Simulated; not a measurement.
# Bands by layer and vacuum level of the (211) face of fcc Ca (16-atom slab), part 2 of 3

Wanted: the bands by layer, the work function or ionisation potential, and valence spectra of the (211) face of fcc Ca (16-atom slab).

DFT, PBE, plane-wave PAW, default files, scalar-relativistic (the session's first sound run).

So far, work function, upper face (eV): step 3 (relaxing the atoms) 2.77.

## (4) Bands by layer

The main run: bands along the zone's path, each state's share in the top and middle regions, the DOS and the planar potential.

input.yaml reads:

```yaml
crystal:
  lattice:
    - [3.951595536, 0.0, 0.0]
    - [-7.903191072, 9.679392733, 0.0]
    - [0.0, 0.0, 31.1109105982]
  atoms:
    - { symbol: Ca, position: [0.0452590289, 0.0226295145, 0.7665014308] }
    - { symbol: Ca, position: [0.8847619542, 0.6923809771, 0.7334728336] }
    - { symbol: Ca, position: [0.7080544534, 0.3540272267, 0.6985662484] }
    - { symbol: Ca, position: [0.5405141134, 0.0202570567, 0.6628566245] }
    - { symbol: Ca, position: [0.3730715369, 0.6865357684, 0.6273772852] }
    - { symbol: Ca, position: [0.2083333337, 0.3541666668, 0.591666183] }
    - { symbol: Ca, position: [0.0416666667, 0.0208333333, 0.55499971] }
    - { symbol: Ca, position: [0.8749999997, 0.6874999998, 0.518333237] }
    - { symbol: Ca, position: [0.7083333337, 0.3541666668, 0.481666763] }
    - { symbol: Ca, position: [0.5416666667, 0.0208333333, 0.44500029] }
    - { symbol: Ca, position: [0.3749999997, 0.6874999998, 0.408333817] }
    - { symbol: Ca, position: [0.2102617965, 0.3551308982, 0.3726227148] }
    - { symbol: Ca, position: [0.04281922, 0.02140961, 0.3371433755] }
    - { symbol: Ca, position: [0.8752788799, 0.68763944, 0.3014337516] }
    - { symbol: Ca, position: [0.6985713791, 0.3492856896, 0.2665271664] }
    - { symbol: Ca, position: [0.5380743044, 0.0190371522, 0.2334985692] }
kpoints:
  mp_grid: { grid: [12, 12, 1] }
scf:
  occupations: { method: fermi_dirac, width: 0.05 }
  n_extra_bands: 38
hamiltonian:
  xc: pbe
  pseudopotentials: { kind: paw }
output:
  forces: true
  write_potential: true
  volumetric_format: []
  dos:
    projected: true
    de: 0.05
    e_range: [-30, 12]
    method: { smearing: { sigma: 0.15, scheme: gaussian } }
  eigenstates:
    kpoints:
      - [0.5, 0.0, 0.0]
      - [0.45, 0.0, 0.0]
      - [0.4, 0.0, 0.0]
      - [0.35, 0.0, 0.0]
      - [0.3, 0.0, 0.0]
      - [0.25, 0.0, 0.0]
      # [... 27 more points ...]
      - [0.375, -0.375, 0.0]
      - [0.4375, -0.4375, 0.0]
    e_range: [-8.0, 4.0]
    unfold:
      supercell_matrix: [[1, 0, 0], [0, 1, 0], [0, 0, 1]]
      layers:
        axis: 3
        edges: [0.104926, 0.319289, 0.414208, 0.585792, 0.68071, 0.895073]
```

The run is started by

```sh
dft run input.yaml --threads 4 --pin off --max-ram 14336MiB --backend cpu --events-out ev --progress --plain --runs-dir out
```

It took 5 min on 4 threads of Arm Neoverse V2, shared host; peak memory 6.1 GiB.

This step gave:

```
free energy                                    : -29067.3744 eV
energy at zero smearing                        : -29067.2822 eV
smearing term TS                               : 0.1843 eV
Fermi energy                                   : 1.707 eV
share of occupied states in no projected shell : 0.0625 of the occupied states in the window
DOS at the Fermi level                         : 22.08 states/eV/cell
work function, upper face                      : 2.775 eV
work function, lower face                      : 2.775 eV
```

A(k,E), total over k along the path and E. Zero: Fermi level.

Ten even steps from '_' (0.0 eV⁻¹) to '@' (24.7 eV⁻¹), each cell a mean:
```
**++++==++**++++++++++++====++++++++****++++++++++**++======
++++++**************++++++++++**####**********++**####**==++
%%%%@@##****++****++==++@@@@@@@@@@%%##**++++**##**##%%%%@@@@
******##++====----======##****++++++++======------==++****##
++++++====--::......--====++++==--::--==--::......::::==++==
++==--::::::..........::----==--::::::::........::::::::----
::--......::::::::::::::++--::--::::....::::::::::::::..::++
::..........::::::::....::::::::::........::::::::::....::::
__............::::......__....__............::::::........__
____..::........::......____....__............::::......____
______..::::....__......________..............____....______
__________....____......____________..::....______..________
____________............__________________........__________
____________________________________________________________
____________________________________________________________
____________________________________________________________
____________________________________________________________
____________________________________________________________
____________________________________________________________
____________________________________________________________
____________________________________________________________
____________________________________________________________
```
Columns: k along the path (Å⁻¹) from 0 to 3.47 (not evenly spaced); rows upwards: E (eV) from -7.7 to 1.82.

A(k,E), top over k along the path and E. Zero: Fermi level.

Ten even steps from '0' (0.00 eV⁻¹) to '9' (5.03 eV⁻¹), each cell a mean:
```
676677666565567776776666666665
456777777766555678767777788655
999877666666999998776667778899
776765554555776655655554446777
555433221234445443343221222454
442112111112333322211111222233
221111222222432222112222222124
111111222211111111111122221121
011111122111001111111122211110
000111111111000111111111111100
000011100111000001111110011000
000000111111000000011111110000
000000000100000000000000000000
000000000000000000000000000000
000000000000000000000000000000
000000000000000000000000000000
000000000000000000000000000000
000000000000000000000000000000
000000000000000000000000000000
000000000000000000000000000000
000000000000000000000000000000
000000000000000000000000000000
```
Columns: k along the path (Å⁻¹) from 0 to 3.47 (not evenly spaced); rows upwards: E (eV) from -7.7 to 1.82.

A(k,E), middle over k along the path and E. Zero: Fermi level.

Ten even steps from '_' (0.01 eV⁻¹) to '@' (7.33 eV⁻¹), each cell a mean:
```
++==----==++++==========::--------==++++++======++**==----::
++++++****++++++==++====++++++##%%##**++++++++==++****++====
##%%@@##**++++****==--==@@@@@@@@@@##**++====++******##%%@@@@
**++++**====--::::------**++++========------::::::--==******
++++++====--::......--====++==----::--==--::......::::==++==
++==--..::::............::--==--::::::::..........::::::--::
::--........::::::::::::++--::::::::....::::::::::::::..::++
::..........::::::::....::::::::::....__..::::::::::....::::
__............::::....____..................::::::........__
____............::....______..____............::::..::..____
______..::::............______....__..........____..________
__________..______......__________....::......______..______
____________..______....__________________..____....________
____________________________________________________________
____________________________________________________________
____________________________________________________________
____________________________________________________________
____________________________________________________________
____________________________________________________________
____________________________________________________________
____________________________________________________________
____________________________________________________________
```
Columns: k along the path (Å⁻¹) from 0 to 3.47 (not evenly spaced); rows upwards: E (eV) from -7.7 to 1.82.

Peaks of A(k,E) at the labelled points: for each region the eleven nearest the zero at most, each over 6 % of that point's highest, and the highest may be left out; weight and spread sum the levels within three half widths or 0.3 eV, so near peaks share levels. Peaks of the spectral function, the first 40 of 160 rows:

```csv
point,weight on,E (eV),A (1/eV),weight near the peak,rms spread of levels (eV)
"(½,0)",total,-1.48,9.754,4,0.095
"(½,0)",total,-1.3,10.09,4,0.095
"(½,0)",total,-0.94,9.74,2,0
"(½,0)",total,-0.42,24.45,10,0.088
"(½,0)",total,0.06,16.19,6,0.112
"(½,0)",total,0.38,17.19,12,0.184
"(½,0)",total,0.58,25.52,12,0.151
"(½,0)",total,0.82,21.2,12,0.161
"(½,0)",total,1.24,13.36,6,0.151
"(½,0)",total,1.4,13.94,8,0.151
"(½,0)",total,1.6,21.06,10,0.164
"(½,0)",top,-1.46,1.002,0.554,0.085
"(½,0)",top,-1.3,1.858,0.554,0.085
"(½,0)",top,-0.94,2.254,0.488,0
"(½,0)",top,-0.3,3.695,2.043,0.176
"(½,0)",top,0.06,3.35,1.352,0.115
"(½,0)",top,0.28,3.751,2.386,0.199
"(½,0)",top,0.38,3.687,2.733,0.185
"(½,0)",top,0.58,5.894,3.052,0.155
"(½,0)",top,0.82,5.649,2.684,0.146
"(½,0)",top,1.24,2.443,1.072,0.152
"(½,0)",top,1.4,2.868,1.49,0.147
"(½,0)",middle,-1.48,3.94,1.138,0.075
"(½,0)",middle,-0.94,3.256,0.698,0
"(½,0)",middle,-0.42,7.823,3.014,0.082
"(½,0)",middle,0.02,4.456,2.004,0.179
"(½,0)",middle,0.38,4.506,3.106,0.179
"(½,0)",middle,0.56,7.049,3.343,0.164
"(½,0)",middle,0.76,5.263,4.007,0.185
"(½,0)",middle,0.9,6.306,2.382,0.101
"(½,0)",middle,1.24,3.961,1.797,0.151
"(½,0)",middle,1.4,3.996,2.347,0.15
"(½,0)",middle,1.6,5.945,2.452,0.129
Γ,total,-1.22,5.794,4,0.214
Γ,total,-0.98,6.861,3,0.136
Γ,total,-0.9,6.891,3,0.136
Γ,total,-0.66,6.834,3,0.134
Γ,total,0.06,7.69,2,0.042
Γ,total,0.4,11.7,5,0.101
Γ,total,0.6,15.96,11,0.174
```

The DOS has structure finer than the step of the table below, so its rows give means over 1 eV, whole bins alone (the curve runs from -25.7 to 1.77 eV). Peaks (eV: height): total -23.0: 193, 0.7: 43.1; Ca 3d* 0.7: 42.1; Ca 4s -0.9: 10.0; Ca 4p -1.9: 0.0620; Ca 3p -23.0: 193.

* holds the states left over by the projection beside any projected weight of its own. DOS against E, zero at the Fermi level; means over each step; values in states/eV/cell:

```csv
E (eV),total,Ca 3d*,Ca 4s,Ca 4p,Ca 3p
-25,0,0,0,0,0
-24,15.8,0,0.0206,0,15.8
-23,80.2,0,0.130,0,80.0
-22,0.00136,0,0,0,0.00136
-21,0,0,0,0,0
-20,0,0,0,0,0
-19,0,0,0,0,0
-18,0,0,0,0,0
-17,0,0,0,0,0
-16,0,0,0,0,0
-15,0,0,0,0,0
-14,0,0,0,0,0
-13,0,0,0,0,0
-12,0,0,0,0,0
-11,0,0,0,0,0
-10,0,0,0,0,0
-9,0,0,0,0,0
-8,0,0,0,0,0
-7,0,0,0,0,0
-6,0,0,0,0,0
-5,0,0,0,0,0
-4,0.784,0.00349,0.778,0.00276,0
-3,4.13,0.0586,4.04,0.0319,0
-2,7.20,0.398,6.74,0.0566,0
-1,11.7,2.49,9.19,0.0419,0
0,21.1,16.8,4.33,0.00882,0
1,36.0,35.2,0.745,0.00334,0
```

Simulated valence spectra by photon energy, shown to 13 eV, since a deeper line would dwarf them at some energies; the 100 % can be that line's tail at the edge; this run's widths, added to any smearing of the DOS itself: Gaussian 0.15 eV, Lorentzian 0.1 eV. Table of intensity by binding energy, zero at the Fermi level; values in % of the maximum within 13 eV:

```csv
binding energy (eV),21.2 eV,60 eV,1486.7 eV,2984.3 eV,5414.7 eV
-1,0.729,0.747,1.20,1.07,1.01
0,69.1,69.0,38.0,29.2,27.0
1,24.6,26.3,96.7,97.4,97.5
2,5.59,6.93,68.2,70.4,70.9
3,1.75,2.54,41.6,43.2,43.6
4,0.255,0.332,5.54,5.67,5.67
5,0.0768,0.0951,0.803,0.687,0.614
6,0.0482,0.0636,0.599,0.460,0.377
7,0.0336,0.0487,0.552,0.392,0.298
8,0.0248,0.0409,0.559,0.376,0.269
9,0.0191,0.0367,0.597,0.388,0.264
10,0.0152,0.0350,0.661,0.418,0.275
11,0.0124,0.0352,0.752,0.467,0.299
12,-,0.0370,0.875,0.536,0.337
```

Maxima picked by a test of local sharpness, so broad peaks and shoulders can be missing; peaks within 0.45 eV of a curve's cut are left out. Valence peaks, by row:

```csv
photon energy (eV),binding energy (eV),height (% of the maximum within 13 eV),main shell,its share (%)
21.2,0.1,100,Ca 3d*,98.99
60,23.05,214.9,Ca 3p,99.96
60,0.1,100,Ca 3d*,98.16
1487,23.05,9644,Ca 3p,99.98
1487,0.85,100,Ca 4s,94.07
2984,23.05,5800,Ca 3p,99.96
2984,0.9,100,Ca 4s,98.4
5415,23.05,3494,Ca 3p,99.93
5415,0.9,100,Ca 4s,99.43
```

The planar mean, electrostatic potential oscillates, so the rows of the table below give means over windows of 1 Å about each position, cut where the curve ends. Its maxima inside the range that stand out by 2 % of the span (Å: eV): 9.9: -2.75, 11.1: -2.79, 12.1: -2.77, 13.3: -2.61, 14.4: -2.60, 15.6: -2.60, 16.7: -2.60, 17.9: -2.61, 19.0: -2.77, 20.0: -2.79, 21.2: -2.75. Its minima: 8.2: -3.52, 10.5: -3.06, 11.5: -3.08, 12.7: -3.04, 13.8: -2.98, 15.0: -2.99, 16.1: -2.99, 17.3: -2.98, 18.4: -3.04, 19.6: -3.08, 20.6: -3.06, 22.9: -3.52.

From the Fermi level. The planar mean, electrostatic potential by z; means over each step:

```csv
z (Å),"planar mean, electrostatic potential (eV)"
0,2.77
1,2.77
2,2.77
3,2.77
4,2.74
5,2.57
6,1.67
7,-1.75
8,-3.41
9,-3.12
10,-2.90
11,-2.91
12,-2.91
13,-2.82
14,-2.80
15,-2.82
16,-2.81
17,-2.79
18,-2.80
19,-2.90
20,-2.92
21,-2.90
22,-3.09
23,-3.41
24,-2.14
25,1.44
26,2.53
27,2.74
28,2.77
29,2.77
30,2.77
```

Sums over each group's atoms; left-over states aren't shared out by site. Site centres, by row:

```csv
group,element,shell,occupied states,centre of occupied part (eV),centre up to the window's top (eV)
layer 1,Ca,4s,1.506,-1.585,-1.288
layer 1,Ca,3p,5.993,-23.72,-23.72
layer 1,Ca,4p,0.005978,-1.713,-1.52
layer 2,Ca,4s,1.502,-1.664,-1.457
layer 2,Ca,3p,5.991,-23.43,-23.43
layer 2,Ca,4p,0.007331,-1.793,-1.672
layer 3,Ca,4s,1.494,-1.717,-1.511
layer 3,Ca,3p,5.991,-23.29,-23.29
layer 3,Ca,4p,0.008082,-1.831,-1.705
middle,Ca,4s,5.993,-1.763,-1.613
middle,Ca,3p,23.96,-23.08,-23.08
middle,Ca,4p,0.0377,-1.9,-1.799
other layers,Ca,4s,13.54,-1.739,-1.559
other layers,Ca,3p,53.91,-23.17,-23.17
other layers,Ca,4p,0.08049,-1.893,-1.781
```

Window up to 1.8 eV. Shell moments, by row:

```csv
element,shell,occupied states an atom,centre of occupied part (eV),rms width of occupied part (eV),centre up to the window's top (eV),rms width up to the window's top (eV)
Ca,4s,1.502,-1.729,1.956,-1.545,1.982
Ca,3p,5.99,-23.2,0.27,-23.2,0.27
Ca,3d*,0.5005,-0.5015,0.5242,0.7746,0.6912
```

Recipe: projected DOS times atomic cross section and asymmetry factor (unpolarised light, 54.7° from the beam), occupied states only, Fermi edge at 77 K, a Lorentzian width of 0.1 eV growing by 0 eV per eV of binding energy, and a resolution of 0.15 eV. Each atom is damped by exp[−depth/(λ cos θ)], θ = 30° from the normal, λ from the universal curve. Curves are cut 10 eV under the photon energy, above any shell that the free atom's threshold puts out of reach, or at the lower edge of the window: 11.2 eV at 21.2 eV, 25.8 eV at 60 eV, 25.8 eV at 1486.7 eV, 25.8 eV at 2984.3 eV and 25.8 eV at 5414.7 eV. A star in tables and legends marks shells that hold the states left over by the projection (6.2 % of the filled ones), a stand-in for orbitals that the files don't project on. Matrix elements of the solid and inelastic losses aren't modelled, nor non-dipole terms, which matter above 3 keV.

How the area divides among the shells (%):

```csv
shell,21.2 eV,60 eV,1486.7 eV,2984.3 eV,5414.7 eV
Ca 4s,7.1,3.6,3.5,6.0,9.8
Ca 3p,0.0,70.5,96.3,93.9,90.2
Ca 3d*,92.9,25.9,0.2,0.1,0.1
```

Regions along c: top from 21.2 to 27.8 Å, middle from 12.9 to 18.2 Å.

States with weight above 0.08 nearest the zero at (½,0) of the zone, within the window kept, -3.9 to 1.8 eV (levels that the program groups as degenerate share a row):

```csv
E (eV),"weight, total","weight, top","weight, middle"
-0.52,2.00,0.46,0.49
-0.45,2.00,0.16,0.87
-0.40,2.00,0.28,0.52
-0.33,2.00,0.29,0.71
-0.26,2.00,0.46,0.43
-0.01,2.00,0.41,0.60
0.08,2.00,0.41,0.50
0.26,2.00,0.54,0.47
0.38,2.00,0.39,0.50
0.51,2.00,0.43,0.59
```

States with weight above 0.08 nearest the zero at (½,½) of the zone, within the window kept, -3.9 to 1.8 eV (levels that the program groups as degenerate share a row):

```csv
E (eV),"weight, total","weight, top","weight, middle"
-0.55,2.00,0.44,0.55
-0.17,2.00,0.47,0.66
-0.07,2.00,0.28,0.81
0.15,2.00,0.43,0.51
0.26,2.00,0.57,0.30
0.44,2.00,0.56,0.18
0.51,2.00,0.30,0.48
0.57,2.00,0.31,0.75
0.61,2.00,0.27,1.03
0.66,2.00,0.44,0.38
```

The largest force component on a free atom is 0.009 eV/Å, so the atoms are at rest for these settings too. At the Fermi level the DOS is 22.08 states/eV a cell.

(Continued in part 3 of 3.)

[Logs are printed without paths, hosts, clocks, repeated set-up lines and the standing remarks that a program may print on its own settings, such as how far it seeks lower states.]

[Hosts, paths, dates, database ids (printed as entryN), source tags and the programs' standing remarks are cut or masked in the printed files.]

[Maps of the electrostatic potential energy from the program leave out the sawtooth potential of an applied field or a dipole correction, so their vacuum need not be flat; work functions include it.]
